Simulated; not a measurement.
**Charge state +3 of V_N in AlN (P6_3mc)**

Wanted: the geometry of V_N at charge +3 in AlN (P6_3mc), and the states that it brings. We take a cell of 96 host atoms with 1 N taken out.

Method: plane-wave PAW DFT, r2SCAN; relaxation and single points of a defect supercell at fixed charge in a uniform background.

### 1. The structure

The cell holds 95 atoms: 48 Al and 47 N. Cell: a = 10.761 Å, b = 10.761 Å, c = 9.956 Å, α = 90.0°, β = 90.0°, γ = 120.0°. It derives from AlN (space group P6_3mc). Nearest the centre at fractional (0.667, 0.500, 0.440): Al52 at 1.89 Å, Al77 at 1.89 Å, Al78 at 1.89 Å, Al74 at 1.90 Å, N70 at 3.07 Å, N94 at 3.07 Å, N95 at 3.07 Å, N58 at 3.07 Å. The cell carries charge +3.

The host's dielectric constants go in as inputs: (4.49, 4.49, 4.72) for the electrons alone, (8.15, 8.15, 9.65) with the ions, computed on the host (DFPT, PBEsol, on the r2SCAN cell), and a cell off the functional's own equilibrium shifts the ionic part.

The cell's shortest repeat is 10.0 Å.

### 2. Relaxation, r2SCAN

Each atom starts 0.05 Å or so off its site in a random direction: a symmetric start keeps its symmetry, and would miss off-centre moves and Jahn–Teller distortions. Forces are taken at one point at (¼, ¼, ¼). The cell holds 3 electrons fewer than the neutral one, with a uniform background that keeps it neutral on the whole.

Input file qp3.relax/input.yaml:

```yaml
crystal:
  lattice:
    - [4.65978274, 2.69032688, 0.0]
    - [-4.65978279, 2.69032679, 0.0]
    - [0.0, 0.0, 4.97823886]
  atoms:
    - { symbol: Al, position: [0.0, 0.33333333, 0.49920333] }
    - { symbol: Al, position: [0.33333333, 0.0, 0.49920333] }
    - { symbol: Al, position: [0.66666667, 0.66666667, 0.49920333] }
    - { symbol: Al, position: [0.0, 0.66666667, 0.99920333] }
    - { symbol: Al, position: [0.33333333, 0.33333333, 0.99920333] }
    - { symbol: Al, position: [0.66666667, 0.0, 0.99920333] }
    - { symbol: "N", position: [0.0, 0.33333333, 0.88079667] }
    - { symbol: "N", position: [0.33333333, 0.0, 0.88079667] }
    - { symbol: "N", position: [0.66666667, 0.66666667, 0.88079667] }
    - { symbol: "N", position: [0.0, 0.66666667, 0.38079667] }
    - { symbol: "N", position: [0.33333333, 0.33333333, 0.38079667] }
    - { symbol: "N", position: [0.66666667, 0.0, 0.38079667] }
  supercell: [2, 2, 2]
  defects: [{ vacancy: 79 }]
total_charge: 3
basis:
  ecutwfc: 500
  xc_grid: 2
hamiltonian:
  xc: r2scan
  pseudopotentials: { kind: paw, paw: { folder: soft_1 } }
kpoints:
  mp_grid: { grid: [1, 1, 1], shift: [0.25, 0.25, 0.25] }
scf:
  occupations: { method: fixed }
  max_iter: 60
output:
  forces: true
  charged_corrections: { epsilon: [4.49, 4.49, 4.72], static_epsilon: [8.15, 8.15, 9.65] }
relax:
  f_tol: 0.02
  max_steps: 80
  random_displacement: { amplitude: 0.05, seed: 1190 }
checkpoint:
  write: "../qp3.relax.run"
  compress: false
  write_wavefunctions: true
  write_every: 100000
```

Started as:

```sh
> dft run input.yaml --threads 8 --pin off --max-ram 15073MiB --backend cpu --events-out ev --progress --plain --runs-dir out
```

Numbers of over 12 decimals in the logs are rounded to 6 here.

Log:

```text
[... repeated set-up lines and file paths are left out, and long positions are rounded to six places ...]
Engine: dft, aarch64-unknown-linux-gnu
Pseudopotentials: kind: paw
Pseudopotential: Al, paw, valence charge 3, recommended cutoff 500 eV (meta_gga), soft_1/Al.paw
Pseudopotential: N, paw, valence charge 5, recommended cutoff 500 eV (meta_gga), soft_1/N.paw
Functional definition: r2SCAN
  parameter k0 = 0.174
  parameter k1 = 0.065
  parameter a1 = 4.9479
  exchange = r2scan_x(k0 = k0, k1 = k1, a1 = a1)
  correlation = r2scan_c
Crystal: 95 atoms, lattice volume = 998.542 Å³
Basis set: ecut = 500 eV, 25363 PW (Γ), exchange–correlation on 160×160×150 points (8 copies of the dense FFT grid, shifted against one another)
Bands: 283, of which v1, the nominal top of the filled ones, is band 188 counted from 1 (187 counted from 0)
Symmetry: 1 space group operations
k-points: 1
Non-local potential: Al, projectors of the file, l = 0: 2, l = 1: 2, l = 2: 1
Non-local potential: N, projectors of the file, l = 0: 2, l = 1: 2, l = 2: 1
PAW form: soft (Blöchl's): semilocal exchange-correlation on the pseudo side does not see the compensation charge
PAW frozen core: Al, regenerated for the run's functional (the file was generated under x = pbe(κ = 0.804, μ = 0.219515), c = pbe(β = 0.066725))
PAW frozen core: N, regenerated for the run's functional (the file was generated under x = pbe(κ = 0.804, μ = 0.219515), c = pbe(β = 0.066725))
PAW one-centre angular grid: Al, 302 points (default); XC on 160 Gauss nodes
PAW one-centre angular grid: N, 302 points (default); XC on 160 Gauss nodes
Initial density: superposition of atomic densities (chi_scale 0.1, normalization cell, long waves kept (reshape's long-wave potential 0.20 eV rms))
Initial wavefunctions: pseudopotential atomic-orbital guess
Functional: x = r2scan, c = r2scan; τ floored in thin density (d = 2e-4 eV/Å³)
SCF iter   1: F=—  HF=-44258.426983 eV  |F-HF|=—  |Δ(HF+E_count)|=         —  Δρ=1.44e-1  dr2=2.68e2  dr2_τ=2.75e1  ethr=3.10e-3  ⟨swp⟩=4.0  Hψ=890  notcnv=0  defer=91
preconditioner: auto → Resta (q_TF=auto, 2.318 Å⁻¹)  ε∞=3.2  [insulator: Δε(μ)=2.365 eV  Ē_g=15.194 eV  n_scr=198 (ndim 8)  ℏωp=22.8 eV  f_vac=0.000  ε∞_Penn≈3.2]
SCF iter   2: F=—  HF=-44192.500316 eV  |F-HF|=—  |Δ(HF+E_count)|=    6.59e1  Δρ=4.83e-2  dr2=1.86e1  dr2_τ=6.34e0  ethr=3.10e-3  ⟨swp⟩=3.0  Hψ=552  notcnv=0  defer=91
SCF iter   3: F=—  HF=-44197.458416 eV  |F-HF|=—  |Δ(HF+E_count)|=    4.96e0  Δρ=2.86e-2  dr2=8.07e0  dr2_τ=3.80e-1  ethr=3.10e-3  ⟨swp⟩=3.0  Hψ=436  notcnv=0  defer=91
SCF iter   4: F=—  HF=-44198.487209 eV  |F-HF|=—  |Δ(HF+E_count)|=    1.03e0  Δρ=1.86e-2  dr2=7.67e0  dr2_τ=4.07e-1  ethr=2.15e-3  ⟨swp⟩=2.0  Hψ=438  notcnv=0  defer=91
SCF iter   5: F=—  HF=-44198.059218 eV  |F-HF|=—  |Δ(HF+E_count)|=   4.28e-1  Δρ=1.03e-2  dr2=2.61e0  dr2_τ=6.88e-2  ethr=2.04e-3  ⟨swp⟩=2.0  Hψ=293  notcnv=0  defer=93
SCF iter   6: F=—  HF=-44197.835495 eV  |F-HF|=—  |Δ(HF+E_count)|=   2.24e-1  Δρ=7.34e-3  dr2=1.12e0  dr2_τ=1.70e-2  ethr=6.94e-4  ⟨swp⟩=1.0  Hψ=192  notcnv=0  defer=91
SCF iter   7: F=—  HF=-44197.763885 eV  |F-HF|=—  |Δ(HF+E_count)|=   7.16e-2  Δρ=6.30e-3  dr2=9.44e-1  dr2_τ=1.30e-2  ethr=2.97e-4  ⟨swp⟩=2.0  Hψ=193  notcnv=0  defer=93
SCF iter   8: F=—  HF=-44197.659991 eV  |F-HF|=—  |Δ(HF+E_count)|=   1.04e-1  Δρ=3.48e-3  dr2=3.70e-1  dr2_τ=7.28e-3  ethr=2.51e-4  ⟨swp⟩=2.0  Hψ=294  notcnv=0  defer=93
SCF iter   9: F=—  HF=-44197.648363 eV  |F-HF|=—  |Δ(HF+E_count)|=   1.16e-2  Δρ=3.27e-3  dr2=2.99e-1  dr2_τ=6.42e-3  ethr=9.84e-5  ⟨swp⟩=2.0  Hψ=194  notcnv=0  defer=93
SCF iter  10: F=—  HF=-44197.634998 eV  |F-HF|=—  |Δ(HF+E_count)|=   1.34e-2  Δρ=1.38e-3  dr2=2.90e-2  dr2_τ=1.39e-3  ethr=7.95e-5  ⟨swp⟩=1.0  Hψ=192  notcnv=0  defer=91
SCF iter  11: F=—  HF=-44197.633017 eV  |F-HF|=—  |Δ(HF+E_count)|=   1.98e-3  Δρ=1.34e-3  dr2=7.21e-2  dr2_τ=7.75e-4  ethr=7.72e-6  ⟨swp⟩=3.0  Hψ=336  notcnv=0  defer=93
SCF iter  12: F=—  HF=-44197.635989 eV  |F-HF|=—  |Δ(HF+E_count)|=   2.97e-3  Δρ=1.86e-3  dr2=1.34e-1  dr2_τ=1.66e-3  ethr=7.72e-6  ⟨swp⟩=2.0  Hψ=196  notcnv=0  defer=93
SCF iter  13: F=—  HF=-44197.632182 eV  |F-HF|=—  |Δ(HF+E_count)|=   3.81e-3  Δρ=1.10e-3  dr2=4.97e-2  dr2_τ=1.35e-4  ethr=7.72e-6  ⟨swp⟩=2.0  Hψ=193  notcnv=0  defer=93
SCF iter  14: F=—  HF=-44197.630817 eV  |F-HF|=—  |Δ(HF+E_count)|=   1.37e-3  Δρ=2.11e-4  dr2=1.19e-3  dr2_τ=3.04e-5  ethr=7.72e-6  ⟨swp⟩=1.0  Hψ=192  notcnv=0  defer=91
SCF iter  15: F=—  HF=-44197.630828 eV  |F-HF|=—  |Δ(HF+E_count)|=   1.02e-5  Δρ=2.68e-4  dr2=2.47e-3  dr2_τ=4.08e-5  ethr=3.17e-7  ⟨swp⟩=2.0  Hψ=284  notcnv=0  defer=91
SCF iter  16: F=—  HF=-44197.630769 eV  |F-HF|=—  |Δ(HF+E_count)|=   5.88e-5  Δρ=6.49e-5  dr2=1.05e-4  dr2_τ=2.48e-6  ethr=3.17e-7  ⟨swp⟩=1.0  Hψ=192  notcnv=0  defer=91
SCF iter  17: F=—  HF=-44197.630769 eV  |F-HF|=—  |Δ(HF+E_count)|=   9.23e-8  Δρ=4.66e-5  dr2=9.29e-5  dr2_τ=8.60e-7  ethr=2.80e-8  ⟨swp⟩=1.0  Hψ=192  notcnv=0  defer=91
SCF iter  18: F=-44197.630760 eV  HF=-44197.630767 eV  |F-HF|=7.46e-6  |Δ(HF+E_count)|=   1.77e-6  Δρ=1.68e-5  dr2=8.76e-6  dr2_τ=1.27e-7  ethr=2.66e-9  ⟨swp⟩=2.0  Hψ=622  notcnv=0
SCF 1 converged in 18 iterations: F = -44197.630760 eV  dr2 = 8.76e-6
  greatest PAW one-centre occupation: 0.802 electrons in one spin orbital (limit 2), on the N atom at site 94 (counted from 0), in its partial waves of l = 0
relax step   1: F+E_penalty+E_count = -44197.63075962 eV  Δ(F+E_penalty+E_count) = +0.000e0 eV  max|allowed force component| = 1.937e0 eV/Å  Δτ_max = 0.0000 Å  (18 SCF iters, dr2 threshold 1.00e-5 eV, accepted)
[... the SCF cycles and remarks between the steps are left out from here to the last step ...]
relax step   2: F+E_penalty+E_count = -44200.02552823 eV  Δ(F+E_penalty+E_count) = -2.395e0 eV  max|allowed force component| = 1.745e0 eV/Å  Δτ_max = 0.1302 Å  (10 SCF iters, dr2 threshold 1.00e-4 eV, accepted)
relax step   3: F+E_penalty+E_count = -44202.12357806 eV  Δ(F+E_penalty+E_count) = -2.098e0 eV  max|allowed force component| = 1.306e0 eV/Å  Δτ_max = 0.1932 Å  (7 SCF iters, dr2 threshold 1.00e-4 eV, accepted)
relax step   4: F+E_penalty+E_count = -44202.53053797 eV  Δ(F+E_penalty+E_count) = -4.070e-1 eV  max|allowed force component| = 3.618e-1 eV/Å  Δτ_max = 0.1955 Å  (6 SCF iters, dr2 threshold 1.00e-4 eV, accepted)
relax step   5: F+E_penalty+E_count = -44202.63283201 eV  Δ(F+E_penalty+E_count) = -1.023e-1 eV  max|allowed force component| = 3.859e-1 eV/Å  Δτ_max = 0.2000 Å  (6 SCF iters, dr2 threshold 1.00e-5 eV, accepted)
relax step   6: F+E_penalty+E_count = -44202.59986179 eV  Δ(F+E_penalty+E_count) = +3.297e-2 eV  max|allowed force component| = 6.330e-1 eV/Å  Δτ_max = 0.1922 Å  (6 SCF iters, dr2 threshold 1.14e-5 eV, rejected (line search))
relax step   7: F+E_penalty+E_count = -44202.65775644 eV  Δ(F+E_penalty+E_count) = -2.492e-2 eV  max|allowed force component| = 4.897e-2 eV/Å  Δτ_max = 0.0668 Å  (8 SCF iters, accepted)
SCF iter   1: F=—  HF=-44202.658135 eV  |F-HF|=—  |Δ(HF+E_count)|=         —  Δρ=1.18e-4  dr2=1.92e-4  dr2_τ=3.81e-4  ethr=4.83e-7  ⟨swp⟩=4.0  Hψ=541  notcnv=0  defer=93
SCF iter   2: F=—  HF=-44202.658096 eV  |F-HF|=—  |Δ(HF+E_count)|=   3.95e-5  Δρ=6.36e-5  dr2=5.16e-5  dr2_τ=1.44e-6  ethr=5.10e-8  ⟨swp⟩=2.0  Hψ=471  notcnv=0  defer=88
SCF iter   3: F=—  HF=-44202.658071 eV  |F-HF|=—  |Δ(HF+E_count)|=   2.44e-5  Δρ=2.42e-5  dr2=5.53e-6  dr2_τ=1.14e-6  ethr=1.37e-8  ⟨swp⟩=2.0  Hψ=364  notcnv=0  defer=88
SCF iter   4: F=—  HF=-44202.658071 eV  |F-HF|=—  |Δ(HF+E_count)|=   4.90e-7  Δρ=6.35e-6  dr2=3.52e-7  dr2_τ=1.82e-8  ethr=1.47e-9  ⟨swp⟩=2.0  Hψ=383  notcnv=0  defer=88
SCF iter   5: F=-44202.658071 eV  HF=-44202.658071 eV  |F-HF|=7.95e-9  |Δ(HF+E_count)|=   1.11e-7  Δρ=1.50e-6  dr2=2.35e-8  dr2_τ=3.60e-9  ethr=2.66e-11  ⟨swp⟩=3.0  Hψ=663  notcnv=0
SCF 8 converged in 5 iterations: F = -44202.658071 eV  dr2 = 2.35e-8
relax step   8: F+E_penalty+E_count = -44202.65807100 eV  Δ(F+E_penalty+E_count) = -3.146e-4 eV  max|allowed force component| = 4.977e-3 eV/Å  Δτ_max = 0.0030 Å  (5 SCF iters, accepted)
NSCF: frozen V_eff on 1 k-points
the band table was solved once a step of the walk had ended and its energy, with any forces and stress, was formed, with the checks that follow a solve (1454 applications of the Hamiltonian). They found nothing against the state; [...]
iter 1 solved again at ethr=6.25e-12 eV; its pass at ethr=3.10e-3 eV (dr2=2.35e-8 eV) is discarded
SCF iter   1: F=—  HF=-44202.658071 eV  |F-HF|=—  |Δ(HF+E_count)|=         —  Δρ=1.50e-6  dr2=2.34e-8  dr2_τ=3.58e-9  ethr=6.25e-12  ⟨swp⟩=1.0  Hψ=787  notcnv=0
SCF iter   2: F=-44202.658071 eV  HF=-44202.658071 eV  |F-HF|=1.47e-9  |Δ(HF+E_count)|=  5.02e-10  Δρ=6.31e-7  dr2=4.65e-9  dr2_τ=4.72e-10  ethr=6.22e-12  ⟨swp⟩=3.0  Hψ=644  notcnv=0
SCF 9 converged in 2 iterations: F = -44202.658071 eV  dr2 = 4.65e-9
NSCF: frozen V_eff on 1 k-points
the band table was solved once a step of the walk had ended and its energy, with any forces and stress, was formed, with the checks that follow a solve (969 applications of the Hamiltonian). They found nothing against the state; [...]
SCF converged after 2 iterations
Free energy (F): -44202.658071 eV
Harris-Foulkes:  -44202.658071 eV  (|F-HF|=1.47e-9)
Internal energy: -44202.658071 eV  (E = F + TS)
E sigma→0 (E₀):  -44202.658071 eV
Fermi energy:    6.645671 eV
--- Per-component energies (eV) ---
  E_band       = 502.749337
  E_kinetic    = 7408.808146
  E_local      = -10425.073487  (includes V_loc(G=0)·N_el)
  E_nonlocal   = 2055.123385
  E_hartree    = 3931.962139
  E_xc         = -4536.106483
  E_vxc        = -5537.384790  (∫ρ·V_xc dr)
  E_paw        = -28907.454234  (= ΣΔE_a)
  E_vpaw       = -1158.033562  (= ΣTr[D̂ρ^β])
  E_aug_tail   = 0.000576  (compensation charges beyond the density's cutoff)
  E_vtau       = 295.384812  (kinetic-family band-sum trace: ∫τ·v_τ [+ j·A + Jᵃ·Aᵃ] dr)
  E_ewald      = -13725.643378
  E_core_change = -4.274734  (= ΣΔE_core)
  E_smearing   = -0.000000  (= −TS)
  E_closure    = 0.000000  (closes the sum)
  E_deformation_potential = 51.395155  (in the stress; not in F)
  Σ components = -44202.658071   (vs F -44202.658071, Δ=0.00e0)
--- Forces (eV/Å), atoms counted from 1 ---
  atom   1  Al    -0.00042809    -0.00015661    -0.00084671
  atom   2  Al    -0.00042225    -0.00013676    -0.00105706
  [... 49 atoms left out ...]
  atom  52  Al    -0.00013928     0.00049003    -0.00381823
  [... 5 atoms left out ...]
  atom  58  N      0.00076364    -0.00172162     0.00127657
  [... 11 atoms left out ...]
  atom  70  N      0.00068324     0.00026451    -0.00233854
  [... 3 atoms left out ...]
  atom  74  Al    -0.00138643     0.00186202    -0.00303897
  [... 2 atoms left out ...]
  atom  77  Al    -0.00057243     0.00012243    -0.00243885
  atom  78  Al    -0.00007304    -0.00013721    -0.00313249
  [... 3 atoms left out ...]
  atom  82  N      0.00050347    -0.00043160     0.00078139
  atom  83  N      0.00149503    -0.00043538     0.00179802
  [... 10 atoms left out ...]
  atom  94  N      0.00195145    -0.00033174    -0.00097263
  atom  95  N     -0.00003362    -0.00045523    -0.00144027
  max |Σ_I F_I| component: 1.07e-2 eV/Å
--- Charged-cell corrections in eV (Makov–Payne, q = +3.000 e, ε = [8.150, 8.150, 9.650]) ---
  F (periodic)     = -44202.658071  (uncorrected; the corrections below are reported, never added to it)
  E_corr1          = +2.145520  (monopole, q²α_M/2ε̄L, of the cell on which ε is isotropic)
  F Makov-Payne    = -44200.512551  (F + E_corr1; no measured alignment; for a localised charge, not one spread in a band: unchecked)
  no potential alignment in this run, which stands beside a crystal: run the host's input off dft write-host-input, and read the two finished runs by dft place-levels (neither reads a slab, a wire or a sheet, whose cell leaves a vacuum)
--- Band table (eV) ---
  k-point 0: bands = ["-8.9328", "-8.7175", "-8.6358", "-8.4936", [... 275 left out ...] "17.8279", "17.8303", "17.9213", "17.9592"]
--- Relaxed structure (8 steps of the walk, 7 accepted, 0 SCFs on fresh bases) ---
  F+E_penalty+E_count = -44202.65807100 eV   max|allowed force component| = 4.977e-3 eV/Å
  atoms:
    - { symbol: Al, position: [-0.000190, 0.166390, 0.247326] }
    - { symbol: Al, position: [0.166662, -7.690998545673011e-5, 0.248906] }
    [... 49 atoms left out ...]
    - { symbol: Al, position: [0.463834, 0.297086, 0.515074] }
    [... 5 atoms left out ...]
    - { symbol: N, position: [0.497513, 0.330775, 0.188951] }
    [... 11 atoms left out ...]
    - { symbol: N, position: [0.500756, 0.334021, 0.693985] }
    [... 3 atoms left out ...]
    - { symbol: Al, position: [0.666431, 0.499692, 0.184263] }
    [... 2 atoms left out ...]
    - { symbol: Al, position: [0.666437, 0.702333, 0.515039] }
    - { symbol: Al, position: [0.869096, 0.499690, 0.515050] }
    [... 3 atoms left out ...]
    - { symbol: N, position: [0.666436, 0.668595, 0.188982] }
    - { symbol: N, position: [0.835329, 0.499702, 0.188987] }
    [... 10 atoms left out ...]
    - { symbol: N, position: [0.666417, 0.665322, 0.693924] }
    - { symbol: N, position: [0.832059, 0.499684, 0.693926] }
```

Run time: 88 s. Hardware: 8 threads of Arm Neoverse V2, shared host; peak memory 2.5 GiB.

Relaxation path:

| step | energy less that of the first step (eV) | largest force component (eV/Å) |
| --- | --- | --- |
| 1 | 0.0000 | 1.9367 |
| 2 | -2.3948 | 1.7454 |
| 3 | -4.4928 | 1.3059 |
| 4 | -4.8998 | 0.3618 |
| 5 | -5.0021 | 0.3859 |
| 6 | -4.9691 | 0.6330 |
| 7 | -5.0270 | 0.0490 |
| 8 | -5.0273 | 0.0050 |

Relaxation step 6 was tried and not accepted.

The atoms that moved most (Å, from the sites as typed, ahead of the random displacement, the mean shift of all atoms taken out):

| atom | dx | dy | dz | length |
| --- | --- | --- | --- | --- |
| Al74 | 0.000 | 0.000 | -0.651 | 0.651 |
| Al78 | 0.335 | 0.194 | 0.153 | 0.416 |
| Al52 | 0.000 | -0.387 | 0.153 | 0.416 |
| Al77 | -0.335 | 0.193 | 0.153 | 0.416 |
| N91 | 0.000 | 0.000 | 0.128 | 0.128 |
| Al64 | 0.000 | -0.090 | -0.039 | 0.098 |
| Al88 | -0.078 | 0.045 | -0.039 | 0.098 |
| Al89 | 0.078 | 0.045 | -0.039 | 0.098 |

The largest force component ends at 0.0050 eV/Å, within the tolerance of 0.02 eV/Å. The energy fell by 5.03 eV, counted from the randomly displaced start.

The atoms nearest to the centre after the run:

| atom | distance (Å) |
| --- | --- |
| Al77 | 2.302 |
| Al78 | 2.303 |
| Al52 | 2.306 |
| Al74 | 2.550 |
| N94 | 3.089 |
| N95 | 3.090 |
| N82 | 3.092 |
| N70 | 3.093 |
| N83 | 3.093 |
| N58 | 3.096 |
| N80 | 3.112 |
| N31 | 3.113 |
| N79 | 3.114 |
| N57 | 3.115 |
| N9 | 3.116 |
| N55 | 3.117 |

(Continued in part 2 of 2.)

[Logs are printed without paths, hosts, clocks, repeated set-up lines and the standing remarks that a program may print on its own settings, such as how far it seeks lower states.]

[Hosts, paths, dates, database ids (printed as entryN), source tags and the programs' standing remarks are cut or masked in the printed files.]

[A defect's name tells the site on which it was built; relaxed atoms can leave that site.]

[For some hosts the program warned that the k-mesh of the response run may be too coarse for force constants and the static dielectric constant; such warnings are not shown here.]
